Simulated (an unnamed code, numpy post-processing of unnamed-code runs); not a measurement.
# Seebeck coefficient of n-type trigonal selenium at 300 K: Pisarenko slope, density-of-states mass and extrapolation to heavier doping

## What is wanted

A group that considers n-type trigonal selenium as a thermoelectric leg, or uses the Seebeck coefficient to check its doping, needs $|S|$ as a function of electron density $n$. Values at three light dopings are used here to find the slope of $|S|$ against $\ln n$ (the Pisarenko plot) and the density-of-states mass. Both are then tested at two heavier dopings that were kept out of the fit.

All values of $|S|$ are computed, not measured. They come from the Boltzmann equation with a constant relaxation time, applied to PBE bands with spin–orbit coupling (unnamed-code runs). Starting structures of one or more of the runs came from the Crystallography Open Database. The bands are rigid, the dopants fully ionised, and phonon drag is left out. $|S|$ is the mean of the diagonal of the tensor, without its negative sign.

| quantity | symbol | value | unit | origin |
| --- | --- | --- | --- | --- |
| temperature | $T$ | 300 | K | setting of the series |
| first withheld doping | $n_1^*$ | 1.0×10¹⁹ | cm⁻³ | setting of the series |
| second withheld doping | $n_2^*$ | 3.0×10¹⁹ | cm⁻³ | setting of the series |
| ∣S∣ at the lightest fitted doping, 1×10¹⁷ cm⁻³ | $∣S_0∣$ | 595.0 | µV/K | computed [1] |

[1] Computed: unnamed-code runs, post-processed, DFT PBE, spin-orbit coupling, plane waves, PAW.

Constants: $k_B$ = 8.6173×10⁻⁵ eV/K; $m_0$ = 9.1094×10⁻³¹ kg; $h$ = 6.6261×10⁻³⁴ J s; $k_B$ = 1.3806×10⁻²³ J/K.

## The model

For a parabolic band and a constant relaxation time, the conductivity per unit energy grows as $E^{3/2}$. With $t=E/k_BT$, the Fermi function $f$ and the reduced Fermi level $\eta$, the Boltzmann equation gives

$$|S|=\frac{k_B}{e}\,\frac{\int t^{3/2}(t-\eta)(-f')\,dt}{\int t^{3/2}(-f')\,dt}=\frac{k_B}{e}\left[\frac{5}{3}\frac{F_{3/2}(\eta)}{F_{1/2}(\eta)}-\eta\right],$$

where $F_j(\eta)=\int_0^\infty t^j\,dt/(e^{t-\eta}+1)$. The masses along and across the selenium chains enter only as a prefactor, which cancels. The density is

$$n=N\,\frac{2}{\sqrt\pi}F_{1/2}(\eta),\qquad N=2\left(\frac{2\pi m_dk_BT}{h^2}\right)^{3/2}.$$

Far from degeneracy $\eta=\ln x$ with $x=n/N$, and the ratio term becomes $5/2$. Then $|S|$ is a straight line in $\ln n$ with slope $-k_B/e$, whatever the mass. The next order in $x$ gives $\eta=\ln x+x/\sqrt8$ and a ratio term $\frac52(1+x/2^{5/2})$, so that

$$|S|=\frac{k_B}{e}\left[\frac52-\ln x+c\,x\right],\qquad c=\frac{5}{2^{7/2}}-\frac{1}{\sqrt8}=0.0884 .$$

## Slope

The least-squares line uses $X=\ln(n/10^{18}\ \mathrm{cm^{-3}})$.

Fitted rows, X = ln(n/10¹⁸ cm⁻³); u = X less its mean, w = |S| less its mean; the sums of the last two columns are S_xx and S_xy (computed: unnamed-code runs, post-processed, DFT PBE, spin-orbit coupling, plane waves, PAW):

| n (cm⁻³) | X | ∣S∣ (µV/K) | u | w | u² | u·w |
| --- | --- | --- | --- | --- | --- | --- |
| 1×10¹⁷ | −2.303 | 595.0 | −1.9017 | 162.40 | 3.6165 | −308.84 |
| 1×10¹⁸ | 0.000 | 397.6 | 0.4013 | −35.00 | 0.1610 | −14.05 |
| 3×10¹⁸ | 1.099 | 305.2 | 1.5003 | −127.40 | 2.2509 | −191.14 |
| sum | −1.204 | 1297.8 |  |  | 6.0284 | −514.03 |
| mean | −0.4013 | 432.60 |  |  |  |  |

$$b=\frac{S_{xy}}{S_{xx}}=\frac{-514.03}{6.0284}=-85.27\ \mathrm{\mu V/K}$$

$$a=\bar Y-b\bar X=432.60-(-85.27)(-0.4013)=398.38\ \mathrm{\mu V/K}$$

Residuals of the line, |S| less (intercept + slope × X) (arithmetic):

| X | ∣S∣ | line | residual |
| --- | --- | --- | --- |
| −2.303 | 595.0 | 594.76 | 0.24 |
| 0.000 | 397.6 | 398.38 | −0.78 |
| 1.099 | 305.2 | 304.67 | 0.53 |

The root of the summed squared residuals, divided by the one remaining degree of freedom, is $s=0.97\ \mathrm{\mu V/K}$. The universal value is

$$\frac{k_B}{e}=8.6173\times10^{-5}\ \mathrm{V/K}=86.17\ \mathrm{\mu V/K}.$$

The residuals are positive at the ends and negative in the middle, which is the upward curvature expected from the term $c\,x$.

## Mass

The lightest row lies closest to the non-degenerate limit, so $N$ is taken from it rather than from the fitted intercept:

$$N=n\,e^{\,e|S_0|/k_B-5/2}=10^{17}\exp\!\left(\frac{595.0}{86.17}-2.5\right)=8.19\times10^{18}\ \mathrm{cm^{-3}}.$$

With $N=8.19\times10^{24}\ \mathrm{m^{-3}}$,

$$\frac{m_d}{m_0}=\frac{h^2}{2\pi k_BT\,m_0}\left(\frac N2\right)^{2/3}=\frac{(6.6261\times10^{-34})^2\,(8.19\times10^{24}/2)^{2/3}}{2.602\times10^{-20}\times9.1094\times10^{-31}}=0.474 .$$

This mass counts all valleys together. The same recipe applied to each row gives:

Mass that the same recipe gives from each fitted row (a rise at the heaviest rows holds the degeneracy that the recipe omits) (arithmetic):

| n (cm⁻³) | m_d (m₀) |
| --- | --- |
| 1×10¹⁷ | 0.474 |
| 1×10¹⁸ | 0.478 |
| 3×10¹⁸ | 0.486 |

The recipe wrongly books $c\,x$ as part of $\ln N$. Since $m_d\propto N^{2/3}$, this inflates the mass by a fraction $\frac23c\,x$, about 2 % at the heaviest fitted row. That is most of the rise in the table.

## The two heavier dopings

At $n_1^*=1.0\times10^{19}\ \mathrm{cm^{-3}}$ the fitted line gives

$$|S_1|_{\rm line}=398.38-85.27\,\ln10=202.0\ \mathrm{\mu V/K}.$$

With $x=1.221$ and $\ln x=0.1997$, the corrected form gives

$$|S_1|_{\rm corr}=86.17\,(2.300+0.1079)=207.5\ \mathrm{\mu V/K}.$$

At $n_2^*=3.0\times10^{19}\ \mathrm{cm^{-3}}$, $x_2=3.0\times10^{19}/(8.19\times10^{18})=3.66$, and

$$|S_2|_{\rm line}=398.38-85.27\,\ln30=108\ \mathrm{\mu V/K},$$

$$|S_2|_{\rm corr}=86.17\,(2.5-1.297+0.0884\times3.66)=132\ \mathrm{\mu V/K}.$$

An expansion in $x$ has no claim to accuracy at $x_2=3.66$, so the full integrals are needed as a check. Solving $(2/\sqrt\pi)F_{1/2}(\eta_2)=x_2$ by root search, with the integral done by quadrature, gives $\eta_2=2.53$.

Fermi integrals at that η (arithmetic):

| j | F_j(η) |
| --- | --- |
| 1/2 | 3.241 |
| 3/2 | 7.814 |

$$|S_2|_{\rm par}=86.17\left(\frac53\cdot\frac{7.814}{3.241}-2.53\right)=128\ \mathrm{\mu V/K}$$

| quantity | estimate | reference | unit | estimate less reference |
| --- | --- | --- | --- | --- |
| ∣S∣ at 1×10¹⁹ cm⁻³, fitted line | 202.0 | 208.8 (a) | µV/K | −6.8 (−3.3 %) |
| the same, with the degeneracy term | 207.5 | 208.8 (a) | µV/K | −1.3 (−0.6 %) |
| ∣S∣ at 3×10¹⁹ cm⁻³, fitted line | 108 | 132 (a) | µV/K | −24.0 (−18.2 %) |
| the same, with the degeneracy term | 132 | 132 (a) | µV/K | 0 (+0.0 %) |
| the same, parabolic band with the full integrals | 128 | 132 (a) | µV/K | −4.0 (−3.0 %) |
| size of the slope: k_B/e against the fitted one | 86.17 | 85.27 (b) | µV/K | +0.90 (+1.1 %) |
| density-of-states mass, against the value from the integrated density of states at 300 K | 0.474 | 0.485 (c) | m₀ | −0.011 (−2.3 %) |

(a) Full calculation of the withheld doping, by unnamed-code runs, post-processed, DFT PBE, spin-orbit coupling, plane waves, PAW.

(b) The fit above.

(c) Full calculation, as in [1].

## The answer and its doubt

The plot gives a slope of $-85.27\ \mathrm{\mu V/K}$ per unit of $\ln n$ and a mass of $0.474\,m_0$. The slope is 1.1 % smaller in size than $k_B/e$. Differentiating the corrected form gives a local slope of $-(k_B/e)(1-c\,x)$, which is flatter by up to about 3 % over the fitted rows. Fitted over the three rows, this flattening comes to a little under 1 %, so degeneracy accounts for the sign and most of the size of the difference.

At the first withheld doping the correction reduces the miss from $-6.8$ to $-1.3\ \mathrm{\mu V/K}$. At the second, the line is $24\ \mathrm{\mu V/K}$ too low, and 20 of these separate it from the full parabolic result. The exact hit of the corrected form there is a cancellation: cutting off the series adds $4\ \mathrm{\mu V/K}$, and the parabolic band itself falls short by the same amount. For $n$ above $N$ the full integrals should be used.

These comparisons test the parabolic form against the bands it was fitted to. For a real sample two larger doubts remain:

- **Scattering.** If the relaxation time varies as $E^r$, the constant $5/2$ becomes $5/2+r$. Acoustic phonons ($r=-1/2$) would lower the non-degenerate line by about $40\ \mathrm{\mu V/K}$, and ionised impurities ($r=3/2$) would raise it by about $130\ \mathrm{\mu V/K}$. The slope stays the same.
- **The PBE mass.** The non-degenerate $|S|$ shifts by $\frac32(k_B/e)$ times the fractional change of mass. An error of 20 %, plausible for PBE, would move it by about $25\ \mathrm{\mu V/K}$. PBE also tends to place weakly bound chains too far apart, and the geometry was relaxed with it.

## What would do better

The most useful calculation is an energy-dependent relaxation time from electron–phonon and impurity scattering. Next comes the conduction-band mass from a hybrid functional at the measured lattice constants. The matching experiment is Seebeck and Hall data on the same n-type crystals. These may be hard to obtain, because trigonal selenium is ordinarily p-type.

## What the result says of selenium

Near its edge, the computed conduction band of this chain crystal behaves as one parabolic band. The mass from $|S|$ and the mass from counting states differ by only 2.3 %, which corresponds to a mean transport energy about $0.03\,k_BT$ below the parabolic $\frac52k_BT$.

Further up, the picture fails:

Further members of the series, neither fitted nor withheld (lighter or heavier dopings) (computed: unnamed-code runs, post-processed, DFT PBE, spin-orbit coupling, plane waves, PAW):

| n (cm⁻³) | ∣S∣ (µV/K) |
| --- | --- |
| 1×10²⁰ | 71.7 |
| 3×10²⁰ | 47.3 |
| 1×10²¹ | 50.7 |

The fitted line reaches zero near $1\times10^{20}\ \mathrm{cm^{-3}}$, where the computed value is still $71.7\ \mathrm{\mu V/K}$. A parabolic band doesn't reach zero either. For large $\eta$ the integrals give $|S|\approx(k_B/e)\,\pi^2/(2\eta)$ with $\eta\propto n^{2/3}$, so tripling $n$ should roughly halve $|S|$. From $1\times10^{20}$ to $3\times10^{20}\ \mathrm{cm^{-3}}$ the computed value falls by only a third, and after that it rises.

The Fermi level has then left the parabolic region. The full calculation shows that the conduction band holds more states there than the parabola: at $3\times10^{20}\ \mathrm{cm^{-3}}$ the Fermi level lies only about 0.24 eV above the band edge, where the parabola would need about 0.34 eV. A lower Fermi level keeps $|S|$ up. The $4\ \mathrm{\mu V/K}$ by which the parabola falls short at $3\times10^{19}\ \mathrm{cm^{-3}}$ has the sign of an early trace of the same effect.

Measured cost of this study's runs, whether or not they are used above (unnamed code, Se, 3 atoms, k-mesh 9×9×6, cutoff 420 eV), all on 2 threads of AMD EPYC 9R45 (Zen 5), shared host:

| run | level | dense mesh | runs | wall time |
| --- | --- | --- | --- | --- |
| cell relaxation | PBE | – | 4 | 4.3 to 17 s each |
| SCF | PBE, spin-orbit | – | 1 | 13 s |
| SCF, dense-mesh levels and bands, from a saved state | PBE, spin-orbit | 18×18×10 | 1 | 79 s |
